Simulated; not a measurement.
# Charge state −2 of V_Si in Si3N4 (P6_3/m), part 2 of 2

Aim: the structure, spin and electronic states of V_Si in Si3N4 (P6_3/m) with charge −2. The model is a cell of 126 host atoms with 1 Si taken out.

Plane-wave PAW DFT, PBEsol and r2SCAN; relaxation and single points of a defect supercell at fixed charge in a uniform background.

So far: The starting structure; Relaxation, PBEsol.

### 3. Single point

Level of this step: plane-wave PAW DFT, PBEsol; single point of a charged defect supercell on the structure relaxed with PBEsol; PAW set soft_1.

The relaxed structure is kept and the sampling changed to a 2×2×2 shifted mesh. This run also reports how far each state near the gap is spread, and the spin density at the nuclei.

The sampling is now a 2×2×2 shifted mesh.

File qm2_M2.point/input.yaml:

```yaml
crystal:
  checkpoint: "../qm2_M2.relax.run"
  host: checkpoint
total_charge: -2
basis:
  ecutwfc: 420
  xc_grid: 2
hamiltonian:
  xc: pbesol
  pseudopotentials: { kind: paw, paw: { folder: soft_1 }, xc_functional: pbe }
kpoints:
  mp_grid: { grid: [2, 2, 2], shift: [0.5, 0.5, 0.5] }
magnetization:
  spin_polarized: true
  initial_magnetization: 2
  spin_locking: { lock_magnetization: hard }
scf:
  occupations: { method: fermi_dirac, width: 0.01 }
  max_iter: 100
output:
  forces: true
  eigenvalues: true
  charged_corrections:
    epsilon: [4.29, 4.29, 4.37]
    static_epsilon: [8.29, 8.29, 8.25]
    defect_position: [0.352834, 0.473222, 0.583333]
  eigenstates: { localisation: true }
  populations: true
  efg: {}
checkpoint:
  read: "../qm2_M2.relax.run"
  write: "../qm2_M2.point.run"
  compress: false
  write_wavefunctions: false
  write_every: 100000
```

The run is started by

```sh
dft run input.yaml --threads 4 --pin off --max-ram 15073MiB --backend cpu --events-out ev --progress --plain --runs-dir out
```

Numbers of over 12 decimals in the logs are rounded to 6 here.

Output:

```text
[...]
crystal.checkpoint: the structure is that of <dir>, a `relax` run, at its step 10: its result, under pbesol at a charge of -2 e; 125 atoms read, 0 with a starting moment; crystal.structure_sha256 for this input is
[...]
Crystal: 125 atoms, lattice volume = 1318.628 Å³
Basis set: ecut = 420 eV, 25805 PW (Γ), exchange–correlation on 180×180×120 points (8 copies of the dense FFT grid, shifted against one another)
Bands: 413, of which v1, the nominal top of the filled ones, is band 287 counted from 1 (286 counted from 0)
Symmetry: 1 space group operations
[...]
k-points: 4 of 8 (time reversal used)
[...]
Starting moments: Σ|m| = 2 μB on 125 of 125 sites; this step starts from the density that it was given
[...]
SCF iter  13: F=-60314.544911 eV  HF=-60314.544911 eV  |F-HF|=1.89e-10  |Δ(HF+E_count)|=  3.13e-10  Δρ=1.21e-7 (↑5.04e-8 ↓1.21e-7)  dr2=3.38e-10  dr2_m=4.40e-11  M=2.000 μB ∫|m|=2.117 μB  ethr=2.84e-12  ⟨swp⟩=2.2  Hψ=5230  notcnv=0
SCF 1 converged in 13 iterations: F = -60314.544911 eV  dr2 = 3.38e-10
[...]
SCF converged after 13 iterations
Stability checked in part: among states of this total moment the steps that led to this state did not find it unstable. No probe was made; neither looks for a lower state of another moment (fixed_total_moment; see scf.lower_state_search)
Magnetization: 2.0000 μB (288.0000 up, 286.0000 down)
Absolute magnetization: 2.1195 μB (∫|ρ↑−ρ↓|, with the PAW one-centre terms)
[...]
Per-site moments (μB) at R_I (Å): [(3.194650201681837e-5, 0.713306), (0.000824304, 0.680625), (8.572489314324642e-5, 0.712939), [... 122 left out ...]
Free energy (F): -60314.544911 eV
[...]
Internal energy: -60314.542158 eV  (E = F + TS)
E sigma→0 (E₀):  -60314.543535 eV
Entropy (-TS):   -0.002753 eV (-0.022 meV/atom)
Fermi energy:    8.439065 (↑ 10.257706, ↓ 8.439065) eV
[...]
--- Forces (eV/Å), atoms counted from 1 ---
  atom   1  Si     0.00812902    -0.00155167     0.00216759
  atom   2  Si     0.00050631    -0.00592468    -0.00575083
  [... 48 atoms left out ...]
  atom  51  Si     0.02038716     0.01501520    -0.01314730
  [... 3 atoms left out ...]
  atom  55  Si    -0.01494857    -0.01736013    -0.01505218
  [... 5 atoms left out ...]
  atom  61  N     -0.01306981     0.00715797     0.01574886
  [... 4 atoms left out ...]
  atom  66  N     -0.00946663    -0.00439185     0.00712088
  [... 3 atoms left out ...]
  atom  70  N      0.01300545    -0.00681278     0.00996205
  [... 14 atoms left out ...]
  atom  85  Si    -0.01117600     0.00173170    -0.00045269
  [... 2 atoms left out ...]
  atom  88  Si    -0.00384336    -0.00927919     0.00799140
  [... 1 atom left out ...]
  atom  90  Si     0.01010078    -0.00050431    -0.01777919
  [... 21 atoms left out ...]
  atom 112  N      0.00848134     0.01390583    -0.00710612
  [... 13 atoms left out ...]
  max |Σ_I F_I| component: 9.56e-6 eV/Å
--- PAW observables at the nuclei: V_zz in 10²¹ V/m², potentials from the cell's mean, atoms counted from 1 ---
  [... 2 lines on atoms farther from the defect left out ...]
  atom   2  Si V_zz =    -3.600602   η = 0.1980   by run symmetry: allowed
            electrostatic potential = -1360.410873 V   contact ρ = 12820.675310 e/Å³   contact ρ_s (e/Å³): all electrons -0.126221, valence -0.122852
  [... 96 lines on atoms farther from the defect left out ...]
  atom  51  Si V_zz =    -3.583492   η = 0.6944   by run symmetry: allowed
[...]
atom  55  Si V_zz =    -3.497508   η = 0.1688   by run symmetry: allowed
[...]
atom  61  N  V_zz =    -4.662990   η = 0.8926   by run symmetry: allowed
[...]
atom  66  N  V_zz =    -3.268434   η = 0.5849   by run symmetry: allowed
[...]
atom  70  N  V_zz =    -3.125253   η = 0.4357   by run symmetry: allowed
[...]
atom  85  Si V_zz =    -3.408220   η = 0.1853   by run symmetry: allowed
[...]
atom  88  Si V_zz =    -3.192020   η = 0.2905   by run symmetry: allowed
[...]
atom  90  Si V_zz =    -3.713519   η = 0.1974   by run symmetry: allowed
[...]
atom 112  N  V_zz =    -2.053515   η = 0.3339   by run symmetry: allowed
[...]
F Makov-Payne    = n/a  (the rows are of the electrons' constant alone; dft place-levels tells what screens the charge)
[...]
--- Band table (eV; the first three rows and the last of 8) ---
[...]
[... further k-points left out ...]
--- Löwdin populations: 125 sites ---
  site symbol       q [e]    m [muB]
     0     Si      2.6541    -0.0000
     1     Si      2.6667    -0.0084
  [... 48 atoms left out ...]
    50     Si      2.6712    -0.0041
  [... 3 atoms left out ...]
    54     Si      2.6666    -0.0082
  [... 5 atoms left out ...]
    60      N      5.7228     0.5327
  [... 4 atoms left out ...]
    65      N      5.7707     0.3899
  [... 3 atoms left out ...]
    69      N      5.8162     0.3290
  [... 14 atoms left out ...]
    84     Si      2.6705    -0.0093
  [... 2 atoms left out ...]
    87     Si      2.6741    -0.0049
  [... 1 atom left out ...]
    89     Si      2.6734    -0.0071
  [... 21 atoms left out ...]
   111      N      5.8096     0.3509
  [... 13 atoms left out ...]
  spilling = 0.014311 (of n_electrons = 574.000000)
```

The job ended after 9.5 min (4 threads of Arm Neoverse V2, shared host; peak memory 9.8 GiB).

Under PBEsol at a 2×2×2 shifted mesh the largest force component on this structure is 0.02 eV/Å.

States next to the filling edge at the first k-point, on the run's own zero (eigenstates.tsv). The participation number counts the atoms that a state is spread over, of 125; bands count from 0.

| spin | band | energy (eV) | occupation | participation | largest share on | share |
| --- | --- | --- | --- | --- | --- | --- |
| down | 280 | 7.598 | 1.00 | 31.6 | N63 | 0.10 |
| down | 281 | 7.739 | 1.00 | 10.3 | N66 | 0.27 |
| down | 282 | 7.893 | 1.00 | 12.8 | N112 | 0.21 |
| down | 283 | 8.057 | 1.00 | 6.4 | N70 | 0.30 |
| down | 284 | 8.151 | 1.00 | 10.0 | N61 | 0.18 |
| down | 285 | 8.398 | 0.98 | 6.1 | N61 | 0.34 |
| down | 286 | 8.476 | 0.02 | 8.0 | N66 | 0.25 |
| down | 287 | 8.607 | 0.00 | 7.2 | N61 | 0.27 |
| down | 288 | 12.400 | 0.00 | 88.5 | Si3 | 0.02 |
| down | 289 | 12.518 | 0.00 | 88.9 | Si57 | 0.03 |
| down | 290 | 12.528 | 0.00 | 105.0 | Si96 | 0.02 |
| up | 282 | 7.635 | 1.00 | 29.6 | N112 | 0.08 |
| up | 283 | 7.707 | 1.00 | 12.8 | N112 | 0.19 |
| up | 284 | 7.810 | 1.00 | 14.3 | N61 | 0.14 |
| up | 285 | 7.903 | 1.00 | 9.4 | N112 | 0.23 |
| up | 286 | 8.021 | 1.00 | 12.2 | N70 | 0.19 |
| up | 287 | 8.098 | 1.00 | 6.5 | N61 | 0.29 |
| up | 288 | 12.396 | 0.00 | 88.7 | Si3 | 0.02 |
| up | 289 | 12.513 | 0.00 | 90.4 | Si57 | 0.03 |
| up | 290 | 12.521 | 0.00 | 103.5 | Si96 | 0.02 |
| up | 291 | 12.662 | 0.00 | 69.7 | Si6 | 0.03 |
| up | 292 | 12.728 | 0.00 | 85.1 | Si87 | 0.02 |

Under PBEsol at the first k-point of a 2×2×2 shifted mesh, the highest filled state is spin down, spread over 6 of 125 atoms, and the lowest empty one, 0.08 eV above it, is spin down, spread over 8 of 125 atoms.

Valence electrons by atom (Löwdin), nearest atoms first, with the excess over far atoms of the same element, which can also hold differences between inequivalent host sites (the log counts sites from 0):

| atom | distance from the centre (Å) | electrons | excess |
| --- | --- | --- | --- |
| N61 | 1.80 | 5.723 | -0.189 |
| N66 | 1.82 | 5.771 | -0.141 |
| N112 | 1.84 | 5.810 | -0.102 |
| N70 | 1.86 | 5.816 | -0.095 |
| Si2 | 2.86 | 2.667 | 0.012 |
| Si85 | 2.86 | 2.671 | 0.016 |
| Si51 | 2.96 | 2.671 | 0.016 |
| Si55 | 2.97 | 2.667 | 0.012 |

The largest moments in the atoms' spheres: N61 0.33, N66 0.24, N112 0.21, N70 0.20, N29 0.03, N20 0.03 μB.

Isotropic hyperfine couplings from the contact spin densities (Fermi contact term with core polarisation, no dipolar part), the largest:

| atom | isotope | distance from the centre (Å) | contact spin density (e/Å³) | A (MHz) |
| --- | --- | --- | --- | --- |
| N112 | 14N | 1.84 | 0.606 | 14.5 |
| N61 | 14N | 1.80 | 0.602 | 14.4 |
| N70 | 14N | 1.86 | 0.512 | 12.2 |
| N66 | 14N | 1.82 | 0.479 | 11.5 |
| Si51 | 29Si | 2.96 | -0.142 | 9.3 |
| Si55 | 29Si | 2.97 | -0.133 | 8.8 |
| Si2 | 29Si | 2.86 | -0.126 | 8.3 |
| Si85 | 29Si | 2.86 | -0.126 | 8.3 |
| Si48 | 29Si | 3.03 | -0.104 | 6.9 |
| Si90 | 29Si | 3.03 | -0.0849 | 5.6 |

### 4. Single point on the relaxed structure, r2SCAN

r2SCAN on the same structure is run to see how far the result rests on the functional, though not on the errors that semilocal functionals share; the sampling changes too, to one point at (¼, ¼, ¼), so differences hold both changes.

The sampling is now one point at (¼, ¼, ¼).

File qm2_M2.r2scan/input.yaml:

```yaml
crystal:
  checkpoint: "../qm2_M2.relax.run"
  host: checkpoint
total_charge: -2
basis:
  ecutwfc: 500
  xc_grid: 2
hamiltonian:
  xc: r2scan
  pseudopotentials: { kind: paw, paw: { folder: soft_1 } }
kpoints:
  mp_grid: { grid: [1, 1, 1], shift: [0.25, 0.25, 0.25] }
magnetization:
  spin_polarized: true
  initial_magnetization: 2
  spin_locking: { lock_magnetization: hard }
scf:
  occupations: { method: fermi_dirac, width: 0.01 }
  max_iter: 100
output:
  forces: true
  eigenvalues: true
  charged_corrections:
    epsilon: [4.29, 4.29, 4.37]
    static_epsilon: [8.29, 8.29, 8.25]
    defect_position: [0.352834, 0.473222, 0.583333]
checkpoint:
  write: "../qm2_M2.r2scan.run"
  compress: false
  write_wavefunctions: false
  write_every: 100000
```

Output:

```text
[...]
Warning: This run holds its total moment fixed (magnetization.spin_locking.lock_magnetization: hard) and mixes its density by anderson or broyden (scf.mixing.algorithm, typed or taken by auto). [...]
[...]
Crystal: 125 atoms, lattice volume = 1318.628 Å³
Basis set: ecut = 500 eV, 33415 PW (Γ), exchange–correlation on 200×200×128 points (8 copies of the dense FFT grid, shifted against one another)
Bands: 413, of which v1, the nominal top of the filled ones, is band 287 counted from 1 (286 counted from 0)
Symmetry: 1 space group operations
[...]
k-points: 1
[...]
Starting moments: Σ|m| = 2 μB on 4 of 125 sites
[...]
--- Forces (eV/Å), atoms counted from 1 ---
  atom   1  Si    -0.06070689    -0.03578123     0.00284648
  atom   2  Si    -0.10881882     0.17303614     0.03408027
  [... 48 atoms left out ...]
  atom  51  Si    -0.03841410    -0.46555175     0.10279186
  [... 3 atoms left out ...]
  atom  55  Si     0.35832961     0.32396874     0.10590149
  [... 5 atoms left out ...]
  atom  61  N      0.11421674    -0.14045864    -0.09449111
  [... 4 atoms left out ...]
  atom  66  N     -0.18561824    -0.16449222    -0.04826108
  [... 3 atoms left out ...]
  atom  70  N     -0.10628423     0.06720468    -0.24334514
  [... 14 atoms left out ...]
  atom  85  Si    -0.10484556     0.32086218    -0.18412799
  [... 2 atoms left out ...]
  atom  88  Si     0.00917179    -0.36307294     0.04573353
  [... 1 atom left out ...]
  atom  90  Si    -0.04452917     0.10291205     0.18710148
  [... 21 atoms left out ...]
  atom 112  N     -0.05159516     0.03479004     0.32779217
  [... 13 atoms left out ...]
  max |Σ_I F_I| component: 1.15e-2 eV/Å
[...]
--- Band table (eV) ---
[...]
[key lines of the parts left out:]
SCF converged after 26 iterations
Magnetization: 2.0000 μB (288.0000 up, 286.0000 down)
Free energy (F): -61709.757365 eV
Fermi energy:    8.527330 (↑ 10.493858, ↓ 8.527330) eV
```

Wall time 5 min (4 threads); peak memory 6.7 GiB; 20 min of CPU time.

Under r2SCAN at one point at (¼, ¼, ¼) the largest force component on this structure is 0.47 eV/Å, so it isn't at rest in these settings. Filled and empty levels lie 0.29 eV apart, against 0.08 eV under PBEsol at the same k-points.

The largest moments in the atoms' spheres: N61 0.40, N66 0.28, N70 0.20, N112 0.20, N29 0.03, N20 0.03 μB.

From the caveats of place-levels on the PBEsol run of this state at a 2×2×2 shifted mesh, each cut to its opening words:

- charge −2 (2 μB): it parts from the run at its places by a charge that spreads by about 1.7 Å along one vector (1.5 Å or more is wide), by the spins about the atoms, where the [...]

### 5. What came out

```json
{"charge": "−2", "total moment": "2.00 μB, locked in the input", "energy gained in the first finished relaxation of this state as set up": "5.49 eV, from the randomly displaced start", "largest displacement from the ideal sites (PBEsol)": "0.14 Å", "atoms nearest to the centre (PBEsol)": "N 1.80, N 1.82, N 1.84, N 1.86, Si 2.86, Si 2.86 Å", "correction by place-levels, image charge and alignment (PBEsol)": "1.16 eV", "highest filled state at the first k-point": "spin down, spread over 6 of 125 atoms", "lowest empty state at the first k-point": "0.08 eV above it, spin down, spread over 8 of 125 atoms", "largest moment in an atom's sphere": "0.40 μB on N61", "largest contact hyperfine coupling": "14.5 MHz (14N, N112)"}
```

What this shows: At charge −2 the cell relaxes by 5.49 eV from its start (a figure that depends in part on that start) in its first finished relaxation; after the last one (PBEsol) atoms stand up to 0.14 Å from the ideal sites; at the first k-point the highest filled state is spread over 6 of 125 atoms and the lowest empty one lies 0.08 eV above it. place-levels (PBEsol) holds charge −2 at 2 μB (lowest) and 0 μB (0.20 eV over the lowest), and puts (−1/−2) at 0.97 eV and (−2/−3) at 1.55 eV above the valence top, with a gap of 4.19 eV. The energy fell by 5.487 eV from the randomly displaced start; against the sites as typed, N70 ends farthest off, by 0.14 Å, once the mean shift is taken out. Against a neutral run at the same places, place-levels reads the difference in charge as wide (1.69 Å where it is widest against the cell, wide from 1.51 Å); the carrier so read can be that of either run. Limits: the images are only 8.7 Å apart; PBEsol makes the gap too small and tends to spread out bound carriers.

[Logs are printed without paths, hosts, clocks, repeated set-up lines and the standing remarks that a program may print on its own settings, such as how far it seeks lower states.]

[Hosts, paths, dates, database ids (printed as entryN), source tags and the programs' standing remarks are cut or masked in the printed files.]

[A defect's name tells the site on which it was built; relaxed atoms can leave that site.]

[For some hosts the program warned that the k-mesh of the response run may be too coarse for force constants and the static dielectric constant; such warnings are not shown here.]
